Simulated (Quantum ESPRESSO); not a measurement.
# AlP (F-43m): a volume series of phonon spectra, part 3 of 9

Wanted: mode Grüneisen parameters of AlP and a free-energy fit over volumes.

Experimental results on record:
- heat capacity C_P per formula unit 42 J/mol/K and bulk modulus 86 GPa near room temperature (given in “High-Throughput Prediction of Finite-Temperature Properties using the Quasi-Harmonic Approximation”, 2016, arXiv:1603.06924)

Quantum ESPRESSO 7.5; DFT PBE+D3(BJ), scalar-relativistic, plane waves, GBRV ultrasoft pseudopotentials.

So far. Step 2 (A first coarse run): The start is under -0.026 GPa at this level and looks like an insulator or semiconductor on this mesh. Step 3 (Relaxation): After the last step pw.x solved the final cell once more on a basis chosen for it, which moves the energy without moving the atoms.

The database entry behind the starting cell differs from later determinations by our own check (0.1 to 0.3 % short, probably kX units), so it need not match the best structure at ambient conditions.

## Step 4: Ground state at this cell

A tight ground state at this cell gives the energy of this member; its pressure is the stress at this cutoff, which can carry an offset from the finite basis.

File scf.in:

```
 &control
    calculation='scf',
    prefix='x',
    outdir='./tmp',
    pseudo_dir='./pseudo',
    tprnfor=.true.,
    tstress=.true.,
 /
 &system
    ibrav=0,
    nat=2,
    ntyp=2,
    ecutwfc=40.0,
    ecutrho=240.0,
    occupations='fixed',
    nbnd=6,
    vdw_corr='grimme-d3',
    dftd3_version=4,
    dftd3_threebody=.false.,
 /
 &electrons
    conv_thr=1.0d-12,
    mixing_beta=0.7,
    electron_maxstep=100,
 /
ATOMIC_SPECIES
 Al     26.9815  Al.upf
 P      30.9738  P.upf
CELL_PARAMETERS angstrom
     0.000000000    2.724910646    2.724910646
     2.724910646    0.000000000    2.724910646
     2.724910646    2.724910646    0.000000000
ATOMIC_POSITIONS crystal
 Al     0.000000000   0.000000000   0.000000000
 P      0.250000000   0.250000000   0.250000000
K_POINTS automatic
 8 8 8 0 0 0
```

Run with:

```bash
OMP_NUM_THREADS=1 mpirun -n 4 pw.x -nk 4 -in scf.in > scf.out
```

Log:

```text
[banner, memory and clock lines left out]
Program PWSCF v.7.5

     Message from routine setup:
     using ibrav=0 with symmetry is DISCOURAGED, use correct ibrav instead

     G-vector sticks info

     bravais-lattice index     =            0
     lattice parameter (alat)  =       7.2823  a.u.
     unit-cell volume          =     273.0759 (a.u.)^3
     number of atoms/cell      =            2
     number of atomic types    =            2
     number of electrons       =         8.00
     number of Kohn-Sham states=            6
     kinetic-energy cutoff     =      40.0000  Ry
     charge density cutoff     =     240.0000  Ry
     scf convergence threshold =      1.0E-12
     mixing beta               =       0.7000
     number of iterations used =            8  plain     mixing
     Exchange-correlation=  SLA  PW   PBX  PBC
                           (   1   4   3   4   0   0   0)

     celldm(1)=   7.282259  celldm(2)=   0.000000  celldm(3)=   0.000000
     celldm(4)=   0.000000  celldm(5)=   0.000000  celldm(6)=   0.000000

     crystal axes: (cart. coord. in units of alat)
               a(1) = (   0.000000   0.707107   0.707107 )
               a(2) = (   0.707107   0.000000   0.707107 )
               a(3) = (   0.707107   0.707107   0.000000 )

     reciprocal axes: (cart. coord. in units 2 pi/alat)
               b(1) = ( -0.707107  0.707107  0.707107 )
               b(2) = (  0.707107 -0.707107  0.707107 )
               b(3) = (  0.707107  0.707107 -0.707107 )

     PseudoPot. # 1 for Al read from file:
     ./pseudo/Al.upf
     Pseudo is Ultrasoft + core correction, Zval =  3.0
     Using radial grid of  893 points,  3 beta functions with:
                l(1) =   0
                l(2) =   1
                l(3) =   2
     Q(r) pseudized with  8 coefficients,  rinner =    0.900   0.900   0.900
                                                       0.900   0.900

     PseudoPot. # 2 for P  read from file:
     ./pseudo/P.upf
     Pseudo is Ultrasoft + core correction, Zval =  5.0
     Using radial grid of  903 points,  6 beta functions with:
                l(1) =   0
                l(2) =   0
                l(3) =   1
                l(4) =   1
                l(5) =   2
                l(6) =   2
     Q(r) pseudized with  8 coefficients,  rinner =    1.300   1.300   1.300
                                                       1.300   1.300

     atomic species   valence    mass     pseudopotential
     Al                3.00    26.98150     Al( 1.00)
     P                 5.00    30.97380     P ( 1.00)

     24 Sym. Ops. (no inversion) found

   Cartesian axes

     site n.     atom                  positions (alat units)
         1        Al     tau(   1) = (   0.0000000   0.0000000   0.0000000  )
         2        P      tau(   2) = (   0.3535534   0.3535534   0.3535534  )

     DFT-D3 Dispersion Correction (no 3-body):
       Reference C6 values for interpolation:

         atom   Coordination number   C6
         Al         0.000          1081.08
         Al         0.965           875.51
         Al         1.931           513.50
         Al         2.915           307.19
         P          0.000           383.38
         P          0.995           361.25
         P          2.010           351.11
         P          2.986           303.38

       Values used:

         atom   Coordination number  R0_AB[au]  C6      C8
         Al         4.366            3.789    307.19  29441.29
         P          4.266            3.309    303.38  16807.02

         Molecular C6 ( Ry / a.u.^6 ) =      1218.75

     number of k points=    29
                       cart. coord. in units 2pi/alat
        k(    1) = (   0.0000000   0.0000000   0.0000000), wk =   0.0039062
        k(    2) = (   0.0883883   0.0883883  -0.0883883), wk =   0.0312500
        k(    3) = (   0.1767767   0.1767767  -0.1767767), wk =   0.0312500
        k(    4) = (   0.2651650   0.2651650  -0.2651650), wk =   0.0312500
        k(    5) = (  -0.3535534  -0.3535534   0.3535534), wk =   0.0156250
        k(    6) = (   0.1767767   0.0000000   0.0000000), wk =   0.0234375
        k(    7) = (   0.2651650   0.0883883  -0.0883883), wk =   0.0937500
        k(    8) = (   0.3535534   0.1767767  -0.1767767), wk =   0.0937500
        k(    9) = (  -0.2651650  -0.4419417   0.4419417), wk =   0.0937500
        k(   10) = (  -0.1767767  -0.3535534   0.3535534), wk =   0.0937500
        k(   11) = (  -0.0883883  -0.2651650   0.2651650), wk =   0.0937500
        k(   12) = (   0.0000000  -0.1767767   0.1767767), wk =   0.0468750
        k(   13) = (   0.3535534   0.0000000   0.0000000), wk =   0.0234375
        k(   14) = (   0.4419417   0.0883883  -0.0883883), wk =   0.0937500
        k(   15) = (  -0.1767767  -0.5303301   0.5303301), wk =   0.0937500
        k(   16) = (  -0.0883883  -0.4419417   0.4419417), wk =   0.0937500
[...]
k(   22) = (   0.3535534   0.1767767   0.0000000), wk =   0.0937500
        k(   23) = (  -0.2651650  -0.4419417   0.6187184), wk =   0.1875000
        k(   24) = (  -0.1767767  -0.3535534   0.5303301), wk =   0.0937500
        k(   25) = (  -0.1767767  -0.5303301   0.7071068), wk =   0.0937500
        k(   26) = (  -0.0883883  -0.4419417   0.6187184), wk =   0.1875000
        k(   27) = (   0.0000000  -0.3535534   0.5303301), wk =   0.0937500
        k(   28) = (  -0.7071068   0.1767767  -0.0000000), wk =   0.0468750
        k(   29) = (  -0.7071068   0.3535534   0.0000000), wk =   0.0234375

     Dense  grid:    17153 G-vectors     FFT dimensions: (  36,  36,  36)

     Smooth grid:     9377 G-vectors     FFT dimensions: (  30,  30,  30)

     Initial potential from superposition of free atoms

     starting charge       7.9974, renormalised to       8.0000
     Starting wfcs are    8 randomized atomic wfcs

     per-process dynamical memory:    22.7 Mb

     Self-consistent Calculation

     iteration #  1     ecut=    40.00 Ry     beta= 0.70
     Davidson diagonalization with overlap
     ethr =  1.00E-02,  avg # of iterations =  3.3

     total energy              =     -22.34160007 Ry
     estimated scf accuracy    <       0.09183668 Ry

     iteration #  2     ecut=    40.00 Ry     beta= 0.70
     Davidson diagonalization with overlap
     ethr =  1.15E-03,  avg # of iterations =  2.1

     total energy              =     -22.36048095 Ry
     estimated scf accuracy    <       0.01301730 Ry

     iteration #  3     ecut=    40.00 Ry     beta= 0.70
     Davidson diagonalization with overlap
     ethr =  1.63E-04,  avg # of iterations =  2.8

     total energy              =     -22.36252031 Ry
     estimated scf accuracy    <       0.00051678 Ry

     iteration #  4     ecut=    40.00 Ry     beta= 0.70
     Davidson diagonalization with overlap
     ethr =  6.46E-06,  avg # of iterations =  4.8

     total energy              =     -22.36256427 Ry
     estimated scf accuracy    <       0.00004873 Ry

     iteration #  5     ecut=    40.00 Ry     beta= 0.70
     Davidson diagonalization with overlap
     ethr =  6.09E-07,  avg # of iterations =  5.6

     total energy              =     -22.36259020 Ry
     estimated scf accuracy    <       0.00000068 Ry

     iteration #  6     ecut=    40.00 Ry     beta= 0.70
     Davidson diagonalization with overlap
     ethr =  8.47E-09,  avg # of iterations =  4.5

     total energy              =     -22.36259139 Ry
     estimated scf accuracy    <       0.00000001 Ry

     iteration #  7     ecut=    40.00 Ry     beta= 0.70
     Davidson diagonalization with overlap
     ethr =  1.63E-10,  avg # of iterations =  4.2

     total energy              =     -22.36259141 Ry
     estimated scf accuracy    <          1.2E-09 Ry

     iteration #  8     ecut=    40.00 Ry     beta= 0.70
     Davidson diagonalization with overlap
     ethr =  1.48E-11,  avg # of iterations =  3.0

     total energy              =     -22.36259141 Ry
     estimated scf accuracy    <          1.9E-10 Ry

     iteration #  9     ecut=    40.00 Ry     beta= 0.70
     Davidson diagonalization with overlap
     ethr =  2.43E-12,  avg # of iterations =  2.6

     total energy              =     -22.36259141 Ry
     estimated scf accuracy    <          5.3E-12 Ry

     iteration # 10     ecut=    40.00 Ry     beta= 0.70
     Davidson diagonalization with overlap
     ethr =  1.00E-13,  avg # of iterations =  4.1

     End of self-consistent calculation

          k = 0.0000 0.0000 0.0000 (  1211 PWs)   bands (ev):

    -6.4947   5.0681   5.0681   5.0681   8.3882   9.6144

          k = 0.0884 0.0884-0.0884 (  1185 PWs)   bands (ev):

    -6.3209   3.8375   4.9169   4.9169   8.7847   9.9000

          k = 0.1768 0.1768-0.1768 (  1176 PWs)   bands (ev):

    -5.8311   1.8719   4.6172   4.6172   8.3935  10.2092

          k = 0.2652 0.2652-0.2652 (  1167 PWs)   bands (ev):

    -5.1712   0.2134   4.3777   4.3777   8.0174  10.0229

          k =-0.3536-0.3536 0.3536 (  1170 PWs)   bands (ev):

    -4.7958  -0.5076   4.2909   4.2909   7.8823   9.8808

          k = 0.1768 0.0000 0.0000 (  1179 PWs)   bands (ev):

    -6.2626   3.9543   4.5883   4.5883   9.0007   9.4801

          k = 0.2652 0.0884-0.0884 (  1170 PWs)   bands (ev):

    -5.8757   2.4370   4.2146   4.2866   8.7882   9.8535

          k = 0.3536 0.1768-0.1768 (  1174 PWs)   bands (ev):

    -5.2562   0.7592   3.8393   4.0022   8.5730   9.9596

          k =-0.2652-0.4419 0.4419 (  1168 PWs)   bands (ev):

    -4.7277  -0.2943   3.4656   4.0191   8.4795   9.7624

          k =-0.1768-0.3536 0.3536 (  1160 PWs)   bands (ev):

    -4.8600  -0.0506   3.3139   4.2505   8.6445   9.8683

          k =-0.0884-0.2652 0.2652 (  1167 PWs)   bands (ev):

    -5.4800   1.2839   3.4632   4.6118   9.0095  10.1934

          k = 0.0000-0.1768 0.1768 (  1169 PWs)   bands (ev):

    -6.0403   2.8702   4.0448   4.9197   9.3201   9.7841

          k = 0.3536 0.0000 0.0000 (  1174 PWs)   bands (ev):

    -5.6029   2.1662   3.7603   3.7603   7.9185   9.1541

          k = 0.4419 0.0884-0.0884 (  1168 PWs)   bands (ev):

    -5.0781   1.0722   3.1508   3.4936   7.8182   9.0538

          k =-0.1768-0.5303 0.5303 (  1168 PWs)   bands (ev):

    -4.5299   0.1303   2.3773   3.4964   7.8567  10.3761

          k =-0.0884-0.4419 0.4419 (  1164 PWs)   bands (ev):

    -4.4432   0.0241   1.9427   3.7644   8.1898  11.2265

          k = 0.0000-0.3536 0.3536 (  1159 PWs)   bands (ev):

[...]
k = 0.5303-0.0000 0.0000 (  1162 PWs)   bands (ev):

[...]
k =-0.0884-0.6187 0.6187 (  1166 PWs)   bands (ev):

[...]
k = 0.0000-0.5303 0.5303 (  1154 PWs)   bands (ev):

[...]
k =-0.7071 0.0000 0.0000 (  1162 PWs)   bands (ev):

[...]
k = 0.3536 0.1768 0.0000 (  1169 PWs)   bands (ev):

[...]
k =-0.2652-0.4419 0.6187 (  1162 PWs)   bands (ev):

[...]
k =-0.1768-0.3536 0.5303 (  1164 PWs)   bands (ev):

[...]
k =-0.1768-0.5303 0.7071 (  1171 PWs)   bands (ev):

    -4.5784   0.4333   2.5340   3.0508   8.0660   8.9740

          k =-0.0884-0.4419 0.6187 (  1169 PWs)   bands (ev):

    -4.2156   0.0786   1.8478   2.8814   8.4597  10.3174

          k = 0.0000-0.3536 0.5303 (  1166 PWs)   bands (ev):

    -4.3416   0.2146   1.6934   3.2102   8.9220  10.7019

          k =-0.7071 0.1768-0.0000 (  1160 PWs)   bands (ev):

    -4.0994  -0.1131   2.3869   2.5308   7.7226   8.6487

          k =-0.7071 0.3536 0.0000 (  1176 PWs)   bands (ev):

    -4.0733   0.1118   1.8635   2.2162   9.3999  11.0001

     highest occupied, lowest unoccupied level (ev):     5.0681    6.6393

!    total energy              =     -22.36259141 Ry
     estimated scf accuracy    <          1.6E-13 Ry

     The total energy is the sum of the following terms:
     one-electron contribution =       3.56352481 Ry
     hartree contribution      =       1.84744611 Ry
     xc contribution           =     -10.25551187 Ry
     ewald contribution        =     -17.47248872 Ry
     DFT-D3 Dispersion         =      -0.04556174 Ry

     convergence has been achieved in  10 iterations

     Forces acting on atoms (cartesian axes, Ry/au):

     atom    1 type  1   force =     0.00000000    0.00000000   -0.00000000
     atom    2 type  2   force =     0.00000000   -0.00000000   -0.00000000

     Total force =     0.000000     Total SCF correction =     0.000000

     Computing stress (Cartesian axis) and pressure

          total   stress  (Ry/bohr**3)                   (kbar)     P=        0.00
   0.00000001  -0.00000000  -0.00000000            0.00       -0.00       -0.00
  -0.00000000   0.00000001  -0.00000000           -0.00        0.00       -0.00
  -0.00000000  -0.00000000   0.00000001           -0.00       -0.00        0.00

     XML data file, charge density, pseudopotentials, collected wavefunctions
```

The job ended after 2.3 s (4 MPI ranks of Arm Neoverse V2, shared host).

On a basis chosen for the relaxed cell the pressure is 0 GPa, small enough for phonons.

## Step 5: Ph1.000 field d3hess

File d3hess.in:

```
 &input
    prefix='x',
    outdir='./tmp',
    step=0.001,
 /
```

Run with:

```bash
d3hess.x -in d3hess.in > d3hess.out
```

Log:

```text
[banner, memory and clock lines left out]
Program d3hess v.7.5

     ./tmp/x.save/

     IMPORTANT: XC functional enforced from input :
     Exchange-correlation= PBE
                           (   1   4   3   4   0   0   0)
     Any further DFT definition will be discarded
     Please, verify this is what you really want

     G-vector sticks info

     Differentiation step:           0.001000000000
     DFT-D3 version:    4
     DFT-D3 threebody: F
     Using a general (and memory consuming) algorithm for any q

 |G(force)| =   1.0610802335741906E-002  supercell gradient
 |G(force)| =   1.6258278235115066E-008  supercell gradient for atoms in the unit cell
 |G(force)| =   1.6258278235115066E-008  unit cell gradient

     Number of images for CN:    7   7   7

     Number of images for VdW:   16  16  16

     DFT-D3 dispersion forces in the unit cell:
     atom    1 type  1   force =     0.00000001    0.00000001    0.00000001
     atom    2 type  2   force =    -0.00000001   -0.00000001   -0.00000001

     Number of cells replicated along each semiaxis:   16  16  16

     Number of cells used for Hessian allocations:   16  16  16
     Number of cells in the supercell (Hessian):     35937
     Number of atoms in the supercell (Hessian):     71874
     Hessian allocation dimensions:   1293732

     Three body terms in DFT-D3 disabled for Hessian calculation
     Displacement step:    1   1  -1

 |G(force)| =   1.3192988209692353E-002  supercell gradient
 |G(force)| =   7.6843117098327181E-008  supercell gradient for atoms in the unit cell
 |G(force)| =   7.6843117098327181E-008  unit cell gradient
     Displacement step:    1   1   1

 |G(force)| =   1.3193146470182937E-002  supercell gradient
 |G(force)| =   6.5981234433537881E-008  supercell gradient for atoms in the unit cell
 |G(force)| =   6.5981234433537881E-008  unit cell gradient
 |H(unit cell)| =   1.3198570225640980E-007
     Displacement step:    1   2  -1

 |G(force)| =   1.3192988209692504E-002  supercell gradient
 |G(force)| =   7.6843117098975267E-008  supercell gradient for atoms in the unit cell
 |G(force)| =   7.6843117098975267E-008  unit cell gradient
     Displacement step:    1   2   1

 |G(force)| =   1.3193146470182849E-002  supercell gradient
 |G(force)| =   6.5981234430652556E-008  supercell gradient for atoms in the unit cell
 |G(force)| =   6.5981234430652556E-008  unit cell gradient
 |H(unit cell)| =   1.3198570225786248E-007
     Displacement step:    1   3  -1

 |G(force)| =   1.3192988209692426E-002  supercell gradient
 |G(force)| =   7.6843117100735309E-008  supercell gradient for atoms in the unit cell
 |G(force)| =   7.6843117100735309E-008  unit cell gradient
     Displacement step:    1   3   1

 |G(force)| =   1.3193146470182842E-002  supercell gradient
 |G(force)| =   6.5981234431472378E-008  supercell gradient for atoms in the unit cell
 |G(force)| =   6.5981234431472378E-008  unit cell gradient
 |H(unit cell)| =   1.3198570225912477E-007
     Displacement step:    2   1  -1

 |G(force)| =   1.0611212801671651E-002  supercell gradient
 |G(force)| =   5.7416330797573590E-008  supercell gradient for atoms in the unit cell
 |G(force)| =   5.7416330797573590E-008  unit cell gradient
     Displacement step:    2   1   1

 |G(force)| =   1.0610484642792756E-002  supercell gradient
 |G(force)| =   6.8278213226751173E-008  supercell gradient for atoms in the unit cell
 |G(force)| =   6.8278213226751173E-008  unit cell gradient
 |H(unit cell)| =   1.1485589474786894E-007
     Displacement step:    2   2  -1

 |G(force)| =   1.0611212801671538E-002  supercell gradient
 |G(force)| =   5.7416330796256309E-008  supercell gradient for atoms in the unit cell
 |G(force)| =   5.7416330796256309E-008  unit cell gradient
     Displacement step:    2   2   1

 |G(force)| =   1.0610484642792899E-002  supercell gradient
 |G(force)| =   6.8278213226900039E-008  supercell gradient for atoms in the unit cell
 |G(force)| =   6.8278213226900039E-008  unit cell gradient
 |H(unit cell)| =   1.1485589475545748E-007
     Displacement step:    2   3  -1

 |G(force)| =   1.0611212801671538E-002  supercell gradient
 |G(force)| =   5.7416330796904289E-008  supercell gradient for atoms in the unit cell
 |G(force)| =   5.7416330796904289E-008  unit cell gradient
     Displacement step:    2   3   1

 |G(force)| =   1.0610484642792701E-002  supercell gradient
 |G(force)| =   6.8278213225787170E-008  supercell gradient for atoms in the unit cell
 |G(force)| =   6.8278213225787170E-008  unit cell gradient
 |H(unit cell)| =   1.1485589475120347E-007

     Writing Hessian on file: ./tmp/x.hess
```

It took 1.5 s on 1 thread.

(Continued in part 4 of 9.)

[Logs are printed without paths, hosts, clocks, repeated set-up lines and the standing remarks that a program may print on its own settings, such as how far it seeks lower states.]

[Hosts, paths, dates, database ids (printed as entryN), source tags and the programs' standing remarks are cut or masked in the printed files.]

[A step with changed settings may run another functional than the one named; its input shows which.]

[Of the runs on displaced cells, only some may be shown.]
